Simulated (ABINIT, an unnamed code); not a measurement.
## K2PtC2 (P-3m1): G0W0 with ABINIT, start to end

How does a plane-wave GW calculation on K2PtC2 (P-3m1) run from the first input to the gap?

Main program and level: ABINIT 10.8.3; LDA and many-body steps on it, plane waves.

**1. Starting point**

It takes space group P-3m1 (No. 164, trigonal). Conventional cell: a = 5.138 Å, b = 5.138 Å, c = 5.195 Å, α = 90.00°, β = 90.00°, γ = 120.00°. Nearest to K lie 6 C at 3.01 to 3.46 Å and 3 Pt at 3.30 Å. Nearest to Pt lie 4 C at 1.96 to 3.23 Å and 6 K at 3.30 Å. C has 1 C at 1.27 Å and 2 Pt at 1.96 to 3.23 Å and 6 K at 3.01 to 3.46 Å nearest. Farther neighbours are not listed.

The cell and positions are those that the Materials Project relaxed with its own functionals (PBE, PBE+U or r2SCAN), kept fixed. Spin-orbit coupling is left out unless a step names it.

**2. Ground state**

This step: ABINIT 10.8.3; DFT, LDA, plane waves, norm-conserving pseudopotentials.

The ground-state density comes first.

run.abi reads:

```
acell 3*1.0 Angstrom
rprim 
  5.138339320813 -0.000000000003 0.000000000000
  -2.569169660404 4.449932385090 0.000000000000
  0.000000000000 0.000000000000 5.194543300000
ntypat 3
znucl 19 78 6
natom 5
typat 1 1 2 3 3
xred 
  0.333333333333 0.666666666667 0.778237730000
  0.666666666667 0.333333333333 0.221762270000
  0.000000000000 0.000000000000 0.500000000000
  0.000000000000 0.000000000000 0.877886530000
  0.000000000000 0.000000000000 0.122113470000
pp_dirpath "pseudos"
pseudos "K.upf, Pt.upf, C.upf"
ecut 37
ngkpt 6 6 4
nshiftk 1
shiftk 0 0 0
kptopt 1
chksymbreak 0
nband 28
occopt 1
tolvrs 1e-10
nstep 60
prtwf 0
optforces 0
optstress 0
indata_prefix "in"
outdata_prefix "out"
tmpdata_prefix "tmp"
```

On the command line:

```sh
$ OMP_NUM_THREADS=1 mpirun -n 4 abinit run.abi > log
```

Numbers of over 12 decimals in the logs are rounded to 6 here.

The program printed:

```text
.Version 10.8.3 of ABINIT. v10.8.2 released Aug 2026.

 Symmetries : space group P-3 m 1 (#164); Bravais hP (primitive hexag.)
================================================================================
 Values of the parameters that define the memory need of the present run
     intxc =       0    ionmov =       0      iscf =       7    lmnmax =       8
     lnmax =       8     mgfft =      54  mpssoang =       4    mqgrid =    3001
     natom =       5  nloc_mem =       1    nspden =       1   nspinor =       1
    nsppol =       1      nsym =      12    n1xccc =    2501    ntypat =       3
    occopt =       1   xclevel =       1
-    mband =          28        mffmem =           1         mkmem =           6
       mpw =        8646          nfft =      157464          nkpt =          24
================================================================================
  Rough estimation (10% accuracy) of disk space for files :
================================================================================

--------------------------------------------------------------------------------
------------- Echo of variables that govern the present computation ------------
--------------------------------------------------------------------------------
 -outvars: echo values of preprocessed input variables --------
            acell      1.8897261259E+00  1.8897261259E+00  1.8897261259E+00 Bohr

      chksymbreak           0
             ecut      3.70000000E+01 Hartree
-          fftalg         312

              ixc       -1012
              kpt      0.00000000E+00  0.00000000E+00  0.00000000E+00
                       1.66666667E-01  0.00000000E+00  0.00000000E+00
                       3.33333333E-01  0.00000000E+00  0.00000000E+00
                       5.00000000E-01  0.00000000E+00  0.00000000E+00
                       1.66666667E-01  1.66666667E-01  0.00000000E+00
                       3.33333333E-01  1.66666667E-01  0.00000000E+00
                       3.33333333E-01  3.33333333E-01  0.00000000E+00
                       0.00000000E+00  0.00000000E+00  2.50000000E-01
                       1.66666667E-01  0.00000000E+00  2.50000000E-01
   [... 13 further rows ...]
                       3.33333333E-01  1.66666667E-01  5.00000000E-01
                       3.33333333E-01  3.33333333E-01  5.00000000E-01
         kptrlatt        6    0    0      0    6    0      0    0    4
          kptrlen      3.92650567E+01
P           mkmem           6
            natom           5
            nband          28
            ngfft          54      54      54
             nkpt          24
            nstep          60
             nsym          12
           ntypat           3
              occ      2.000000  2.000000  2.000000  2.000000  2.000000  2.000000
                       2.000000  2.000000  2.000000  2.000000  2.000000  2.000000
                       2.000000  2.000000  2.000000  2.000000  2.000000  2.000000
                       2.000000  2.000000  2.000000  2.000000  0.000000  0.000000
                       0.000000  0.000000  0.000000  0.000000
        optforces           0
        optstress           0
            prtwf           0
            rprim      5.1383393208E+00 -3.0000000000E-12  0.0000000000E+00
[...]
spgroup         164

           tolvrs      1.00000000E-10

             xred      3.3333333333E-01  6.6666666667E-01  7.7823773000E-01
[...]
znucl       19.00000   78.00000    6.00000

================================================================================

 chkinp: Checking input parameters for consistency.

================================================================================
== DATASET  1 ==================================================================
-   mpi_nproc: 4, omp_nthreads: 1 (-1 if OMP is not activated)

--- !DatasetInfo
iteration_state: {dtset: 1, }
dimensions: {natom: 5, nkpt: 24, mband: 28, nsppol: 1, nspinor: 1, nspden: 1, mpw: 8646, }
cutoff_energies: {ecut:  37.0, pawecutdg:  -1.0, }
electrons: {nelect:   4.40000000E+01, charge:   0.00000000E+00, occopt:   1.00000000E+00, tsmear:   1.00000000E-02, }

 Real(R)+Recip(G) space primitive vectors, cartesian coordinates (Bohr,Bohr^-1):
 R(1)=  9.7100541  0.0000000  0.0000000  G(1)=  0.1029860  0.0594590  0.0000000
 R(2)= -4.8550270  8.4091535  0.0000000  G(2)=  0.0000000  0.1189180  0.0000000
 R(3)=  0.0000000  0.0000000  9.8162642  G(3)=  0.0000000  0.0000000  0.1018717
 Unit cell volume ucvol=  8.0153071E+02 bohr^3
 Angles (23,13,12)=  9.00000000E+01  9.00000000E+01  1.20000000E+02 degrees

 getcut: wavevector=  0.0000  0.0000  0.0000  ngfft=  54  54  54
         ecut(hartree)=     37.000   => boxcut(ratio)=   2.00901

--- Pseudopotential description ------------------------------------------------
- K Generated using ONCVPSP code by D. R. Hamann
- 19.00000   9.00000  180309                  znucl, zion, pspdat
12 -1012 2 -1 2170                            pspcod,pspxc,lmax,lloc,mmax
     nproj     2     2     2     0
  pspatm : epsatm=    8.21740868
         --- l  ekb(1:nproj) -->
[...]
pspatm: atomic psp has been read  and splines computed

- Pt Generated using ONCVPSP code by D. R. Hamann
- 78.00000  18.00000  180309                  znucl, zion, pspdat
12 -1012 3 -1 1340                            pspcod,pspxc,lmax,lloc,mmax
     nproj     2     2     2     2
  pspatm : epsatm=   26.53268550
         --- l  ekb(1:nproj) -->
[...]
pspatm: atomic psp has been read  and splines computed

- C Generated using ONCVPSP code by D. R. Hamann
-  6.00000   4.00000  180309                  znucl, zion, pspdat
12 -1012 1 -1 1234                            pspcod,pspxc,lmax,lloc,mmax
     nproj     2     2     0     0
  pspatm : epsatm=    4.35103003
         --- l  ekb(1:nproj) -->
[...]
pspatm: atomic psp has been read  and splines computed

   2.27346077E+03                                ecore*ucvol(ha*bohr**3)
--------------------------------------------------------------------------------

_setup2: Arith. and geom. avg. npw (full set) are    8616.993    8616.979

================================================================================

--- !BeginCycle
iteration_state: {dtset: 1, }
solver: {iscf: 7, nstep: 60, nline: 4, wfoptalg: 0, }
tolerances: {tolvrs: 1.00E-10, }

     iter   Etot(hartree)      deltaE(h)  residm     vres2
 ETOT  1  -201.89721028784    -2.019E+02 1.492E-01 3.449E+03
 ETOT  2  -201.94068515047    -4.347E-02 2.629E-02 4.397E+03
 ETOT  3  -202.58522390312    -6.445E-01 1.072E-02 8.366E+01
 ETOT  4  -202.59386905044    -8.645E-03 4.957E-03 1.816E+01
 ETOT  5  -202.59379256443     7.649E-05 1.350E-03 1.296E+01
 ETOT  6  -202.59545805020    -1.665E-03 3.689E-03 1.703E+00
 ETOT  7  -202.59565072984    -1.927E-04 1.096E-03 7.460E-03
 ETOT  8  -202.59565111333    -3.835E-07 2.494E-03 2.923E-03
 ETOT  9  -202.59565147791    -3.646E-07 6.667E-04 2.197E-04
 ETOT 10  -202.59565150612    -2.820E-08 1.269E-03 1.753E-05
 ETOT 11  -202.59565150821    -2.086E-09 3.608E-04 8.974E-08
 ETOT 12  -202.59565150822    -1.492E-11 5.825E-04 4.021E-09
 ETOT 13  -202.59565150822     3.382E-12 1.980E-04 6.596E-10
 ETOT 14  -202.59565150823    -1.410E-11 2.636E-04 7.171E-11

 At SCF step   14       vres2   =  7.17E-11 < tolvrs=  1.00E-10 =>converged.

--- !ResultsGS
iteration_state: {dtset: 1, }
comment   : Summary of ground state results
lattice_vectors:
- [  9.7100541,  -0.0000000,   0.0000000, ]
- [ -4.8550270,   8.4091535,   0.0000000, ]
- [  0.0000000,   0.0000000,   9.8162642, ]
lattice_lengths: [   9.71005,    9.71005,    9.81626, ]
lattice_angles: [ 90.000,  90.000, 120.000, ] # degrees, (23, 13, 12)
lattice_volume:   8.0153071E+02
convergence: {deltae: -1.410E-11, res2:  7.171E-11, residm:  2.636E-04, diffor:  0.000E+00, }
etotal    :  -2.02595652E+02
entropy   :   0.00000000E+00
fermie    :   1.39734796E-01
cartesian_stress_tensor: null
pressure_GPa: null
xred      :
- [  3.3333E-01,   6.6667E-01,   7.7824E-01,  K]
- [  6.6667E-01,   3.3333E-01,   2.2176E-01,  K]
- [  0.0000E+00,   0.0000E+00,   5.0000E-01, Pt]
- [  0.0000E+00,   0.0000E+00,   8.7789E-01,  C]
- [  0.0000E+00,   0.0000E+00,   1.2211E-01,  C]
cartesian_forces: null
force_length_stats: {min: null, max: null, mean: null, }

 Integrated electronic density in atomic spheres:
 ------------------------------------------------
 Atom  Sphere_radius  Integrated_density
[...]
================================================================================

 ----iterations are completed or convergence reached----

 Mean square residual over all n,k,spin=   30.708E-07; max=  26.356E-05
 reduced coordinates (array xred) for    5 atoms
       0.333333333333      0.666666666667      0.778237730000
       0.666666666667      0.333333333333      0.221762270000
       0.000000000000      0.000000000000      0.500000000000
       0.000000000000      0.000000000000      0.877886530000
       0.000000000000      0.000000000000      0.122113470000
 rms dE/dt=  0.0000E+00; max dE/dt=  0.0000E+00; dE/dt below (all hartree)
    1       0.000000000000      0.000000000000      0.000000000000
    2       0.000000000000      0.000000000000      0.000000000000
    3       0.000000000000      0.000000000000      0.000000000000
    4       0.000000000000      0.000000000000      0.000000000000
    5       0.000000000000      0.000000000000      0.000000000000

 cartesian coordinates (angstrom) at end:
    1      1.67e-12     2.966622     4.042590
    2      2.569170     1.483311     1.151954
    3      0.000000     0.000000     2.597272
    4      0.000000     0.000000     4.560220
    5      0.000000     0.000000     0.634324
 length scales=  1.889726125908  1.889726125908  1.889726125908 bohr
              =  1.000000000000  1.000000000000  1.000000000000 angstroms
 prteigrs : about to open file out_EIG
 Fermi (or HOMO) energy (hartree) =   0.13973   Average Vxc (hartree)=  -0.32814
 Eigenvalues (hartree) for nkpt=  24  k points:
 kpt#   1, nband= 28, wtk=  0.00694, kpt=  0.0000  0.0000  0.0000 (reduced coord)
  -3.43881   -1.76638   -1.74359   -1.74359   -0.95925   -0.95741   -0.37021   -0.36193
  -0.36193   -0.35740   -0.35685   -0.35685   -0.35187   -0.09958   -0.05200    0.03252
   0.03252    0.04589    0.04589    0.04991    0.08626    0.08626    0.26745    0.28571
   0.32924    0.32924    0.33186    0.33186
 prteigrs : prtvol=0 or 1, do not print more k-points.

--- !EnergyTerms
iteration_state     : {dtset: 1, }
comment             : Components of total free energy in Hartree
kinetic             :  6.58850473835039E+01
hartree             :  6.16777857964372E+01
xc                  : -4.02681564259128E+01
Ewald energy        : -1.11243139673644E+02
psp_core            :  2.83639883960291E+00
local_psp           : -1.97438714479734E+02
non_local_psp       :  1.59551270515157E+01
total_energy        : -2.02595651508231E+02
total_energy_eV     : -5.51290852494663E+03
band_energy         : -2.56345729027360E+01

== END DATASET(S) ==============================================================
================================================================================

 -outvars: echo values of variables after computation  --------
           etotal     -2.0259565151E+02
            nband          28
             nkpt          24
          spgroup         164
 [... the other variables as echoed above ...]

 Calculation completed.
```

Wall time 69 s (4 MPI ranks of Arm Neoverse V2, shared host); peak memory 0.46 GiB; 4.6 min of CPU time.

This step gave:

```yaml
total_energy: -5512.9085 eV
gap: 0.8231 eV
k_of_the_valence_top: 0, 0, 0.5
k_of_the_conduction_bottom: 0.5, 0, 0.5
least_direct_gap: 0.8615 eV
```

The gap is indirect, with the least direct gap 0.04 eV higher.

**3. Empty states on the mesh, 3×3×2 mesh, 88 bands**

The sums over transitions need many empty states on a uniform mesh; this step solves for them.

run.abi, as its differences from that of step 2:

```diff
@@ -18,3 +18,3 @@
 ecut 37
-ngkpt 6 6 4
+ngkpt 3 3 2
 nshiftk 1
@@ -23,9 +23,10 @@
 chksymbreak 0
-nband 28
-occopt 1
-tolvrs 1e-10
+iscf -2
+irdden 1
+istwfk *1
+nband 88
+nbdbuf 8
+tolwfr 1e-09
 nstep 60
-prtwf 0
-optforces 0
-optstress 0
+prtvol 0
 indata_prefix "in"
```

The program printed:

```text
.Version 10.8.3 of ABINIT. v10.8.2 released Aug 2026.

 Symmetries : space group P-3 m 1 (#164); Bravais hP (primitive hexag.)
[... echo of the input left out ...]
== DATASET  1 ==================================================================
-   mpi_nproc: 4, omp_nthreads: 1 (-1 if OMP is not activated)

--- !DatasetInfo
iteration_state: {dtset: 1, }
dimensions: {natom: 5, nkpt: 6, mband: 88, nsppol: 1, nspinor: 1, nspden: 1, mpw: 8625, }
cutoff_energies: {ecut:  37.0, pawecutdg:  -1.0, }
electrons: {nelect:   4.40000000E+01, charge:   0.00000000E+00, occopt:   1.00000000E+00, tsmear:   1.00000000E-02, }

 Real(R)+Recip(G) space primitive vectors, cartesian coordinates (Bohr,Bohr^-1):
 R(1)=  9.7100541  0.0000000  0.0000000  G(1)=  0.1029860  0.0594590  0.0000000
 R(2)= -4.8550270  8.4091535  0.0000000  G(2)=  0.0000000  0.1189180  0.0000000
 R(3)=  0.0000000  0.0000000  9.8162642  G(3)=  0.0000000  0.0000000  0.1018717
 Unit cell volume ucvol=  8.0153071E+02 bohr^3
 Angles (23,13,12)=  9.00000000E+01  9.00000000E+01  1.20000000E+02 degrees

 getcut: wavevector=  0.0000  0.0000  0.0000  ngfft=  54  54  54
         ecut(hartree)=     37.000   => boxcut(ratio)=   2.00901

--- Pseudopotential description ------------------------------------------------
- K Generated using ONCVPSP code by D. R. Hamann
- 19.00000   9.00000  180309                  znucl, zion, pspdat
12 -1012 2 -1 2170                            pspcod,pspxc,lmax,lloc,mmax
     nproj     2     2     2     0
  pspatm : epsatm=    8.21740868
         --- l  ekb(1:nproj) -->
             0   10.940065    0.829722
             1    4.437415    0.568178
             2   -3.386874   -1.066382
 pspatm: atomic psp has been read  and splines computed

- Pt Generated using ONCVPSP code by D. R. Hamann
- 78.00000  18.00000  180309                  znucl, zion, pspdat
12 -1012 3 -1 1340                            pspcod,pspxc,lmax,lloc,mmax
     nproj     2     2     2     2
  pspatm : epsatm=   26.53268550
         --- l  ekb(1:nproj) -->
[...]
pspatm: atomic psp has been read  and splines computed

- C Generated using ONCVPSP code by D. R. Hamann
-  6.00000   4.00000  180309                  znucl, zion, pspdat
12 -1012 1 -1 1234                            pspcod,pspxc,lmax,lloc,mmax
     nproj     2     2     0     0
  pspatm : epsatm=    4.35103003
         --- l  ekb(1:nproj) -->
[...]
pspatm: atomic psp has been read  and splines computed

--------------------------------------------------------------------------------

================================================================================
 prteigrs : about to open file out_EIG
 Non-SCF case, kpt    1 (  0.00000  0.00000  0.00000), residuals and eigenvalues=
  6.82E-10  6.40E-10  3.74E-10  8.47E-10  1.05E-10  1.36E-10  2.41E-10  2.74E-10
  5.42E-10  2.63E-10  2.70E-10  8.91E-10  6.58E-10  5.68E-10  5.46E-10  3.16E-10
  4.51E-10  1.84E-10  5.13E-10  3.80E-10  3.76E-10  8.69E-10  5.65E-10  6.80E-10
[...]
-3.4388E+00 -1.7664E+00 -1.7436E+00 -1.7436E+00 -9.5925E-01 -9.5741E-01
 -3.7021E-01 -3.6193E-01 -3.6193E-01 -3.5740E-01 -3.5685E-01 -3.5685E-01
 -3.5187E-01 -9.9579E-02 -5.2002E-02  3.2518E-02  3.2518E-02  4.5887E-02
[...]
1.0972E+00  1.0972E+00  1.1324E+00  1.1521E+00  1.1601E+00  1.1601E+00
  1.1882E+00  1.1882E+00  1.2419E+00  1.2508E+00  1.2508E+00  1.2656E+00
  1.2656E+00  1.3516E+00  1.3531E+00  1.3717E+00
 prteigrs : prtvol=0 or 1, do not print more k-points.

--- !ResultsGS
iteration_state: {dtset: 1, }
comment   : Summary of ground state results
lattice_vectors:
- [  9.7100541,  -0.0000000,   0.0000000, ]
- [ -4.8550270,   8.4091535,   0.0000000, ]
- [  0.0000000,   0.0000000,   9.8162642, ]
lattice_lengths: [   9.71005,    9.71005,    9.81626, ]
lattice_angles: [ 90.000,  90.000, 120.000, ] # degrees, (23, 13, 12)
lattice_volume:   8.0153071E+02
convergence: {deltae:  0.000E+00, res2:  0.000E+00, residm:  9.973E-10, diffor:  0.000E+00, }
etotal    :  -2.02595652E+02
entropy   :   0.00000000E+00
fermie    :   1.39734796E-01
cartesian_stress_tensor: null
pressure_GPa: null
xred      :
- [  3.3333E-01,   6.6667E-01,   7.7824E-01,  K]
- [  6.6667E-01,   3.3333E-01,   2.2176E-01,  K]
- [  0.0000E+00,   0.0000E+00,   5.0000E-01, Pt]
- [  0.0000E+00,   0.0000E+00,   8.7789E-01,  C]
- [  0.0000E+00,   0.0000E+00,   1.2211E-01,  C]
cartesian_forces: null
force_length_stats: {min: null, max: null, mean: null, }

 Integrated electronic density in atomic spheres:
 ------------------------------------------------
 Atom  Sphere_radius  Integrated_density
[...]
================================================================================

 ----iterations are completed or convergence reached----

 Mean square residual over all n,k,spin=   51.381E-11; max=  99.727E-11
 reduced coordinates (array xred) for    5 atoms
[...]
0.000000000000      0.000000000000      0.877886530000
       0.000000000000      0.000000000000      0.122113470000

 cartesian coordinates (angstrom) at end:
    1      1.67e-12     2.966622     4.042590
    2      2.569170     1.483311     1.151954
    3      0.000000     0.000000     2.597272
    4      0.000000     0.000000     4.560220
    5      0.000000     0.000000     0.634324
 length scales=  1.889726125908  1.889726125908  1.889726125908 bohr
              =  1.000000000000  1.000000000000  1.000000000000 angstroms
 prteigrs : about to open file out_EIG
 Eigenvalues (hartree) for nkpt=   6  k points:
 kpt#   1, nband= 88, wtk=  0.05556, kpt=  0.0000  0.0000  0.0000 (reduced coord)
[...]
1.09723    1.09723    1.13242    1.15208    1.16009    1.16009    1.18823    1.18823
   1.24192    1.25077    1.25077    1.26557    1.26557    1.35156    1.35312    1.37167
 prteigrs : prtvol=0 or 1, do not print more k-points.

== END DATASET(S) ==============================================================
================================================================================

 -outvars: echo values of variables after computation  --------
            nband          88
             nkpt           6
          spgroup         164
 [... the other variables as echoed above ...]

 Calculation completed.
```

The job ended after 43 s (4 MPI ranks; peak memory 0.38 GiB).

Numbers from this step:

```
gap                                                           : 1.142 eV
k of the valence top                                          : 0, 0, 0.5
k of the conduction bottom                                    : 0.3333, 0, 0.5
least direct gap                                              : 1.171 eV
k points computed                                             : 6
lowest point of the top converged band, above the valence top : 28.53 eV
```

On this mesh the gap is 1.142 eV. The earlier step found 0.823 eV, so this mesh misses an edge.

(Part 1 of 2 ends here.)

[Paths, hosts, dates, memory and timing lines, banners, echoed tables and standing remarks are left out of the program output.]

[Logs are printed without paths, hosts, clocks, repeated set-up lines and the standing remarks that a program may print on its own settings, such as how far it seeks lower states.]

[Runs of the session that timed out or met a known fault of the program may be left out.]

[Hosts, paths, dates, database ids (printed as entryN), source tags and the programs' standing remarks are cut or masked in the printed files.]

[G0W0 gaps are taken among the corrected bands and points alone; a level outside them can change the order at an edge.]

[Where the unnamed code stands beside ABINIT at settings called matched, ABINIT's density can come from a denser mesh and the files from another edition; pairs whose starting gaps differed by over 0.03 eV were left out, so agreement reads better than it is.]
